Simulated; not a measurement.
**Y (P6_3/mmc): ballistic conductance**

Aim: how many channels does Y (P6_3/mmc) offer at the Fermi level, and how does that depend on direction?

Program: an electronic-structure code. Level of theory: plane-wave DFT, PBE, PAW files; ballistic transport by layer matching (Landauer), zero bias. Results are calculated unless marked as measured.

## (1) The starting structure

The structure is hexagonal, space group P6_3/mmc (No. 194). The conventional cell has a = 3.651 Å, b = 3.651 Å, c = 5.747 Å, α = 90.00°, β = 90.00°, γ = 120.00°. Y has 12 Y at 3.56 to 3.65 Å nearest.

Coordinates:

```cif
data_structure
_symmetry_space_group_name_H-M 'P6_3/mmc'
_symmetry_Int_Tables_number 194
_cell_length_a 3.6515
_cell_length_b 3.6515
_cell_length_c 5.7474
_cell_angle_alpha 90.000
_cell_angle_beta 90.000
_cell_angle_gamma 120.000
_cell_volume 66.37
loop_
_atom_site_label
_atom_site_type_symbol
_atom_site_symmetry_multiplicity
_atom_site_Wyckoff_symbol
_atom_site_fract_x
_atom_site_fract_y
_atom_site_fract_z
_atom_site_occupancy
Y1 Y 2 c 0.33333 0.66667 0.25000 1
```

## (2) Ground state

A single point of the primitive cell comes first: the pressure and the density of states show where the cell and the Fermi level stand, and the states by energy give velocity sums over the whole Fermi surface.

Contents of input.yaml:

```yaml
crystal:
  lattice:
    - [3.6515, 0.0, 0.0]
    - [-1.82575, 3.1622917619, 0.0]
    - [0.0, 0.0, 5.7474]
  atoms:
    - { symbol: "Y", position: [0.3333333333, 0.6666666667, 0.25] }
    - { symbol: "Y", position: [0.6666666667, 0.3333333333, 0.75] }
hamiltonian:
  xc: pbe
scf:
  occupations: { method: fermi_dirac, width: 0.1 }
kpoints:
  mp_grid: { grid: [13, 13, 7] }
output:
  states_by_energy: { minimum_broadening: 0.025 }
  dos: { projected: false, e_range: [-8, 6], de: 0.05 }
  forces: true
  stress: true
  write_potential: true
  write_density: true
  volumetric_format: npy
  elf: true
```

Launch:

```console
dft run input.yaml --threads 8 --pin off --max-ram 14336MiB --backend cpu --events-out ev --progress --plain --runs-dir out
```

Numbers of over 12 decimals in the logs are rounded to 6 here.

Log:

```text
Engine: dft, aarch64-unknown-linux-gnu
Pseudopotentials: kind: paw
Pseudopotential: Y, paw, valence charge 11, recommended cutoff 420 eV (normal), Y.paw
Functional definition: PBE
  parameter kappa = 0.804
  parameter beta = 0.066725
  exchange = pbe_x(kappa = kappa, mu = beta*pi^2/3)
  correlation = pbe_c(beta = beta)
Crystal: 2 atoms, lattice volume = 66.366 Å³
Basis set: ecut = 420 eV, 1291 PW (Γ), exchange–correlation on 50×50×80 points (8 copies of the dense FFT grid, shifted against one another)
Bands: 15, of which v1, the nominal top of the filled ones, is band 11 counted from 1 (10 counted from 0)
Symmetry: 24 space group operations
Space group: P63/mmc (ITA 194), of the structure as read, at distance tolerance 4.0e-5 Å
k-points: 84 of 1183
Non-local potential: Y, projectors of the file, l = 0: 3, l = 1: 2, l = 2: 2, l = 3: 1
PAW form: soft (Blöchl's): semilocal exchange-correlation on the pseudo side does not see the compensation charge
PAW one-centre angular grid: Y, 590 points (default); XC on 64 Gauss nodes
Initial density: superposition of atomic densities (neutral atoms: chi_scale 0, normalization atom), corrected by the library's trained network
Initial wavefunctions: pseudopotential atomic-orbital guess
Functional: x = pbe(κ = 0.804, μ = 0.219515), c = pbe(β = 0.066725)
SCF iter   1: F=—  HF=-7697.397657 eV  |F-HF|=—  |Δ(HF+E_count)|=         —  Δρ=1.59e-3  dr2=1.27e-3  ethr=1.77e-3  ⟨swp⟩=4.3  Hψ=5470  notcnv=0
preconditioner: auto → Kerker (q_TF=auto, 2.270 Å⁻¹)  [metal: Δε(μ)=0.004 eV  Ē_g=2.518 eV  σ=0.100 eV  W_gap=0.01  n_scr=22 (ndim 8)  ℏωp=11.2 eV  f_vac=0.000  D(μ)=3.92/eV (n_scr^D=34)]
SCF iter   2: F=—  HF=-7697.398219 eV  |F-HF|=—  |Δ(HF+E_count)|=   5.62e-4  Δρ=1.04e-3  dr2=5.32e-4  ethr=5.78e-6  ⟨swp⟩=2.2  Hψ=2909  notcnv=0
SCF iter   3: F=—  HF=-7697.398606 eV  |F-HF|=—  |Δ(HF+E_count)|=   3.87e-4  Δρ=2.36e-4  dr2=4.70e-5  ethr=2.42e-6  ⟨swp⟩=2.2  Hψ=1647  notcnv=0
SCF iter   4: F=—  HF=-7697.398587 eV  |F-HF|=—  |Δ(HF+E_count)|=   1.84e-5  Δρ=1.37e-4  dr2=8.49e-6  ethr=2.14e-7  ⟨swp⟩=2.5  Hψ=1896  notcnv=0
iter 5 did not close the SCF: its close was put off for the readings that it lacked (scf_convergence_deferred on its scf_iter line)
SCF iter   5: F=-7697.398587 eV  HF=-7697.398587 eV  |F-HF|=2.94e-8  |Δ(HF+E_count)|=   2.68e-7  Δρ=1.11e-5  dr2=4.05e-8  ethr=3.86e-8  ⟨swp⟩=2.0  Hψ=2030  notcnv=0
SCF iter   6: F=-7697.398587 eV  HF=-7697.398587 eV  |F-HF|=4.90e-9  |Δ(HF+E_count)|=   3.61e-8  Δρ=3.94e-6  dr2=7.82e-9  ethr=1.84e-10  ⟨swp⟩=4.8  Hψ=6945  notcnv=0
SCF 1 converged in 6 iterations: F = -7697.398587 eV  dr2 = 7.82e-9
  greatest PAW one-centre occupation: 0.994 electrons in one spin orbital (limit 2), on the Y atom at site 1 (counted from 0), in its partial waves of l = 0
NSCF: frozen V_eff on 8 k-points
SCF converged after 6 iterations
Free energy (F): -7697.398587 eV
Harris-Foulkes:  -7697.398587 eV  (|F-HF|=4.90e-9)
Internal energy: -7697.274170 eV  (E = F + TS)
E sigma→0 (E₀):  -7697.336379 eV
Entropy (-TS):   -0.124418 eV (-62.209 meV/atom)
Fermi energy:    9.219269 eV
--- Per-component energies (eV) ---
  E_band       = -246.531722
  E_kinetic    = 608.523898
  E_local      = -1236.029415  (includes V_loc(G=0)·N_el)
  E_nonlocal   = 100.192606
  E_hartree    = 391.998342
  E_xc         = -345.584892
  E_vxc        = -396.681407  (∫ρ·V_xc dr)
  E_paw        = -5650.699099  (= ΣΔE_a)
  E_vpaw       = -106.531224  (= ΣTr[D̂ρ^β])
  E_aug_tail   = 0.000007  (compensation charges beyond the density's cutoff)
  E_ewald      = -1565.675615
  E_smearing   = -0.124418  (= −TS)
  E_closure    = 0.000000  (closes the sum)
  Σ components = -7697.398587   (vs F -7697.398587, Δ=0.00e0)
--- Forces (eV/Å), atoms counted from 1 ---
  atom   1  Y      0.00000000     0.00000000     0.00000000
  atom   2  Y      0.00000000    -0.00000000     0.00000000
  max |Σ_I F_I| component: 1.85e-17 eV/Å
--- Stress (GPa, compression-positive) ---
       -0.132991      -0.000000       0.000000
        0.000000      -0.132991       0.000000
        0.000000       0.000000      -0.576471
  P = ⅓ Tr σ = -0.2808 GPa (-2.808 kbar)
--- Band table (eV; the first three rows and the last of 84) ---
  k-point 0: bands = [... 7 lower, -13.1591, 4.5864, 7.3863, 10.0483, 10.9695, 10.9695, 11.2373, 11.5607]
  k-point 1: bands = [... 7 lower, -13.1891, 4.7174, 7.2834, 9.9447, 10.8991, 10.8991, 11.1095, 11.4509]
  k-point 2: bands = [... 7 lower, -13.2009, 5.0938, 6.9256, 9.8465, 10.7727, 10.8172, 10.8172, 11.2108]
  k-point 83: bands = [... 7 lower, -13.2565, 8.5663, 8.5946, 9.0209, 9.1517, 9.5892, 9.7218, 11.7172]
```

It took 47 s on 8 threads of Arm Neoverse N1, shared host; peak memory 0.91 GiB; 4.4 min of CPU time.

This step gave:

```
free energy             : -7697.3986 eV
energy at zero smearing : -7697.3364 eV
Fermi energy            : 9.219 eV
pressure                : -0.2808 GPa
```

The density of states has structure finer than the step of the table below, so its rows give means over 0.25 eV, whole bins alone (the curve runs from -8 to 1.15 eV). Peaks (eV: height): -0.650: 3.18, 0.000: 5.54, 0.200: 4.47.

Cut short of the highest computed levels, where the bands run out. Table of density of states by energy, zero at the Fermi level; means over each step:

| energy (eV) | density of states (states/eV a cell) |
| --- | --- |
| -4.75 | 3.3e-4 |
| -4.50 | 0.0708 |
| -4.25 | 0.167 |
| -4.00 | 0.234 |
| -3.75 | 0.297 |
| -3.50 | 0.387 |
| -3.25 | 0.442 |
| -3.00 | 0.477 |
| -2.75 | 0.596 |
| -2.50 | 0.721 |
| -2.25 | 0.893 |
| -2.00 | 1.19 |
| -1.75 | 1.91 |
| -1.50 | 1.87 |
| -1.25 | 1.99 |
| -1.00 | 2.31 |
| -0.75 | 2.56 |
| -0.50 | 2.27 |
| -0.25 | 3.41 |
| 0.00 | 4.53 |
| 0.25 | 3.02 |
| 0.50 | 1.72 |
| 0.75 | 1.75 |
| 1.00 | 3.51 |

ELF in the ac plane at fractional y = 0.333, with atoms of Y within 0.2 Å of it. It is the smooth field of the valence electrons, not physical close to the nuclei.

Ten even steps from '_' (0.12) to '@' (0.84), each cell a mean:
```
::==++==--..______....______
..--====::____::++**++--..__
__::--::____--##@@@@@@%%==..
____::..__..**@@@@@@@@@@%%--
____....__::%%@@%%**##@@@@++
____..____::%%@@%%++**@@@@++
____::..__..##@@@@%%@@@@%%--
__..--::____==##@@@@@@%%++..
__--==--..__..--**####++..__
::==++==--..____..::..______
----------::..__________....
::......::::::------------::
__________..::==******++--..
____________..==**####++::__
__......____..--**%%##++..__
__::--::..____--**%%##==..__
__::----..____--**%%##==..__
__..::..____..--**%%##==..__
____________..==**%%##++::__
__________..::==******++--..
..........::----======----::
::--------::..............::
```
Columns run along a (3.7 Å), rows up along c (5.7 Å). Atoms in or near the plane, at fractional coordinates: Y at (0.67, 0.75).

Electrostatic potential energy in the ac plane at fractional y = 0.333, with atoms of Y within 0.2 Å of it. With pseudopotentials it is smooth inside the atoms' cores, unlike the true potential.

Ten even steps from '_' (-47 eV) to '@' (11 eV), each cell a mean:
```
@@@@@@@@@@@@@@%%%%%%%%%%@@@@
@@@@@@@@@@@@%%##******##%%@@
@@@@@@@@@@%%##++--::::==**%%
%%@@@@@@@@%%++::______..==##
%%@@@@@@@@##==..________--**
%%@@@@@@@@##==..________--**
%%@@@@@@@@%%++::______..==##
@@@@@@@@@@%%##==::..::--**%%
@@@@@@@@@@@@%%##++++++**%%%%
@@@@@@@@@@@@@@%%%%%%%%%%@@@@
@@@@@@@@@@@@@@@@@@@@@@@@@@@@
@@@@@@@@@@@@@@@@@@@@@@@@@@@@
@@@@@@@@@@@@@@@@@@@@@@@@@@@@
@@%%%%%%@@@@@@@@@@@@@@@@@@@@
%%%%%%%%%%@@@@@@@@@@@@@@@@@@
%%######%%%%@@@@@@@@@@@@@@@@
%%######%%%%@@@@@@@@@@@@@@@@
%%%%##%%%%%%@@@@@@@@@@@@@@@@
@@%%%%%%%%@@@@@@@@@@@@@@@@@@
@@@@@@@@@@@@@@@@@@@@@@@@@@@@
@@@@@@@@@@@@@@@@@@@@@@@@@@@@
@@@@@@@@@@@@@@@@@@@@@@@@@@@@
```
Columns run along a (3.7 Å; values clipped at the 3rd and 97th percentile), rows up along c (5.7 Å). Atoms in or near the plane, at fractional coordinates: Y at (0.67, 0.75).

Valence density in the ac plane at fractional y = 0.333, with atoms of Y within 0.2 Å of it. It is the smooth field of the valence electrons, not physical close to the nuclei.

Ten even steps from '0' (0.1 e/Å³) to '9' (3.6 e/Å³), each cell a mean:
```
00000000000000
00000000111000
00000002454210
00000024899630
00000036999841
00000037999841
00000025899631
00000012565310
00000001222100
00000000000000
00000000000000
00000000000000
00000000000000
00000000000000
00000000000000
00000000000000
00000000000000
00000000000000
00000000000000
00000000000000
00000000000000
00000000000000
```
Columns run along a (3.7 Å), rows up along c (5.7 Å). Atoms in or near the plane, at fractional coordinates: Y at (0.67, 0.75).

The pressure of -0.28 GPa shows that this functional would shrink the cell, by an amount that the stiffness sets; the lattice is kept as given.

## (3) Current along the normal of (001)

The cell is set up so that its first two vectors span the (001) plane. A perfect crystal passes every channel, so the count of right-moving states at the Fermi level is the result. The mesh across the current, 24×24, is finer than the density's, because channels open and close sharply across the zone. Energies from -0.27 to 0.27 eV in steps of 0.036 eV cover the slope of the Fermi function at 300 K, so the program can form a conductance.

input.yaml, the sections that differ from step 2:

```yaml
crystal:
  lattice:
    - [3.6515, 0.0, 0.0]
    - [-1.82575, 3.1622917619, 0.0]
    - [0.0, 0.0, 5.7474]
  atoms:
    - { symbol: "Y", position: [0.6666666667, 0.3333333333, 0.25] }
    - { symbol: "Y", position: [0.3333333333, 0.6666666667, 0.75] }
output:
  transmission:
    leads: [[0, 0]]
    kmesh: [24, 24]
    e_range: [-0.27, 0.27]
    de: 0.036
# hamiltonian, scf, kpoints: as in step 2
```

Log:

```text
[...]
Crystal: 2 atoms, lattice volume = 66.366 Å³
Basis set: ecut = 420 eV, 1291 PW (Γ)
Bands: 15, of which v1, the nominal top of the filled ones, is band 11 counted from 1 (10 counted from 0)
Symmetry: 24 space group operations
[...]
k-points: 84 of 1183
[...]
SCF iter   1: F=—  HF=-7697.397690 eV  |F-HF|=—  |Δ(HF+E_count)|=         —  Δρ=1.59e-3  dr2=1.27e-3  ethr=1.77e-3  ⟨swp⟩=4.3  Hψ=5472  notcnv=0
[...]
SCF iter   6: F=-7697.398591 eV  HF=-7697.398591 eV  |F-HF|=4.62e-9  |Δ(HF+E_count)|=   3.84e-8  Δρ=3.83e-6  dr2=7.41e-9  ethr=1.82e-10  ⟨swp⟩=1.0  Hψ=3839  notcnv=0
SCF 1 converged in 6 iterations: F = -7697.398591 eV  dr2 = 7.41e-9
[...]
transmission: 56 of 488 steps passed
transmission: 104 of 488 steps passed
[...]
transmission: 488 of 488 steps passed
SCF converged after 6 iterations
Free energy (F): -7697.398591 eV
[...]
Internal energy: -7697.274173 eV  (E = F + TS)
E sigma→0 (E₀):  -7697.336382 eV
Entropy (-TS):   -0.124418 eV (-62.209 meV/atom)
Fermi energy:    9.219270 eV
[...]
--- Band table (eV; the first three rows and the last of 84) ---
  k-point 0: bands = [... 7 lower, -13.1591, 4.5864, 7.3863, 10.0483, 10.9695, 10.9695, 11.2373, 11.5607]
  k-point 1: bands = [... 7 lower, -13.1890, 4.7174, 7.2834, 9.9447, 10.8991, 10.8991, 11.1095, 11.4509]
  k-point 2: bands = [... 7 lower, -13.2009, 5.0938, 6.9256, 9.8465, 10.7727, 10.8172, 10.8172, 11.2108]
  k-point 83: bands = [... 7 lower, -13.2565, 8.5663, 8.5946, 9.0209, 9.1517, 9.5892, 9.7218, 11.7172]
--- Transmission ---
  basis      : 97 plane waves across, 8 finite elements along
  points     : 61, standing for a mesh of 24 x 24
  filling    : by the input's occupations and mesh, since the crystals that have channels conduct as metals do. If one of these is a semiconductor, that mesh has misplaced its level
  energies   : 16 from -0.270000 to 0.270000 eV about the Fermi level, 0.036000 eV apart; the leads are filled to 0.000000 eV, and channels, transmission and decay are at 0.018000 eV
  crystal 0  : Y2, at the sites [0, 0], period 5.7474 Å: whole cells are its period
    offset         : up to 0.0000 Å between an atom of the period and one for which it stands
    filled         : 4.1 meV under the level at which it is neutral
    channels       : 1.416667e0 a spin
    conductance    : 9.4399e14 S/m² at 300 K; may be off by some 0.0 % by where its bands' edges are placed, 4.1 % from the k-mesh, 0.3 % from the distance to neutral
    slowest decay  : 0.0604 /Å at (0.1667, 0.0417)
```

The job ended after 44 s (8 threads; peak memory 0.46 GiB; 3.5 min of CPU time).

This step gave:

```yaml
cell_area: 11.55 Å²
ballistic_conductance_of_the_lead: 9.44e14 S/m²
estimated_errors_of_the_lead_s_conductance: 0, 4.1, 0.3 % (band edges, k-mesh, distance from neutral)
lead_conductance_per_cell: 1.407 G₀
```

Per spin. Table of open channels, zone mean, lead by energy, zero at the Fermi level:

| energy (eV) | open channels, zone mean, lead |
| --- | --- |
| -0.270 | 0.974 |
| -0.234 | 1.04 |
| -0.198 | 1.17 |
| -0.162 | 1.26 |
| -0.126 | 1.29 |
| -0.090 | 1.28 |
| -0.054 | 1.34 |
| -0.018 | 1.42 |
| 0.018 | 1.42 |
| 0.054 | 1.49 |
| 0.090 | 1.52 |
| 0.126 | 1.46 |
| 0.162 | 1.31 |
| 0.198 | 1.12 |
| 0.234 | 0.844 |
| 0.270 | 0.531 |

Open channels over k1 and k2. At -0.0180 eV from the Fermi level (the log's summary may quote the solved energy on the other side of it).

Ten even steps from '_' (0.00) to '@' (2.00):
```
@@@@@@@@@@@@@@@@@@@@@@@@@@@@@@@@@@@@@@@@@@@@@@@@
@@@@@@@@@@@@@@@@@@@@@@@@@@@@@@@@@@@@@@@@@@@@@@@@
@@@@@@++++++++@@@@++++++++@@@@@@@@@@@@____@@@@@@
@@@@@@++++++++++++++++++++++@@@@@@@@@@______@@@@
@@@@@@++++++++++++++++++++++++@@@@@@@@@@____@@@@
@@@@@@++++++++@@@@@@@@@@++++++++@@@@@@@@@@@@@@@@
@@@@@@@@++++@@@@________@@@@++++@@@@@@@@@@@@@@@@
@@@@@@@@++++@@______________@@++++@@@@@@@@@@@@@@
@@@@@@++++++@@________________@@++++++@@@@@@@@@@
@@@@@@++++++@@__________________@@++++++@@@@@@@@
@@@@@@++++++@@____________________@@++++++@@@@@@
@@@@@@++++++++@@__________________@@++++++++@@@@
@@@@@@@@++++++@@____________________@@++++++@@@@
@@@@@@@@@@++++++@@__________________@@++++++@@@@
@@@@@@@@@@@@++++++@@________________@@++++++@@@@
@@@@@@@@@@@@@@@@++++@@______________@@++++@@@@@@
@@@@@@@@@@@@@@@@@@++++@@@@________@@@@++++@@@@@@
@@@@@@@@@@@@@@@@@@++++++++@@@@@@@@@@++++++++@@@@
@@@@@@____@@@@@@@@@@++++++++++++++++++++++++@@@@
@@@@@@______@@@@@@@@@@++++++++++++++++++++++@@@@
@@@@@@@@____@@@@@@@@@@@@++++++++@@@@++++++++@@@@
@@@@@@@@@@@@@@@@@@@@@@@@@@@@@@@@@@@@@@@@@@@@@@@@
@@@@@@@@@@@@@@@@@@@@@@@@@@@@@@@@@@@@@@@@@@@@@@@@
@@@@@@@@@@@@@@@@@@@@@@@@@@@@@@@@@@@@@@@@@@@@@@@@
```
Columns: k1 (b1) from -0.5 to 0.458; rows upwards: k2 (b2) from -0.5 to 0.458.

K parallel (0, 0); listed up to 1.5 Å⁻¹. Im kz of the slowest decaying states against energy, zero at the Fermi level:

| energy (eV) | decay 1 (Å⁻¹) | decay 2 (Å⁻¹) | decay 3 (Å⁻¹) |
| --- | --- | --- | --- |
| -0.270 | 0.312 | 0.731 | 1.26 |
| -0.234 | 0.308 | 0.725 | 1.26 |
| -0.198 | 0.304 | 0.718 | 1.25 |
| -0.162 | 0.300 | 0.712 | 1.25 |
| -0.126 | 0.295 | 0.706 | 1.25 |
| -0.090 | 0.290 | 0.699 | 1.24 |
| -0.054 | 0.285 | 0.693 | 1.24 |
| -0.018 | 0.280 | 0.686 | 1.23 |
| 0.018 | 0.274 | 0.679 | 1.23 |
| 0.054 | 0.268 | 0.672 | 1.23 |
| 0.090 | 0.262 | 0.665 | 1.22 |
| 0.126 | 0.255 | 0.658 | 1.22 |
| 0.162 | 0.248 | 0.651 | 1.22 |
| 0.198 | 0.240 | 0.644 | 1.21 |
| 0.234 | 0.232 | 0.637 | 1.21 |
| 0.270 | 0.223 | 0.629 | 1.21 |

The program's largest error estimate for it is 4.1 %, from the k-mesh.

By hand: G/A = G0 N/A = 7.748×10⁻⁵ S × 1.407 / 11.55×10⁻²⁰ m² = 0.944×10¹⁵ S/m², with N the thermal mean of the channels per spin.

(Continued in part 2 of 3.)

[Logs are printed without paths, hosts, clocks, repeated set-up lines and the standing remarks that a program may print on its own settings, such as how far it seeks lower states.]

[Hosts, paths, dates, database ids (printed as entryN), source tags and the programs' standing remarks are cut or masked in the printed files.]
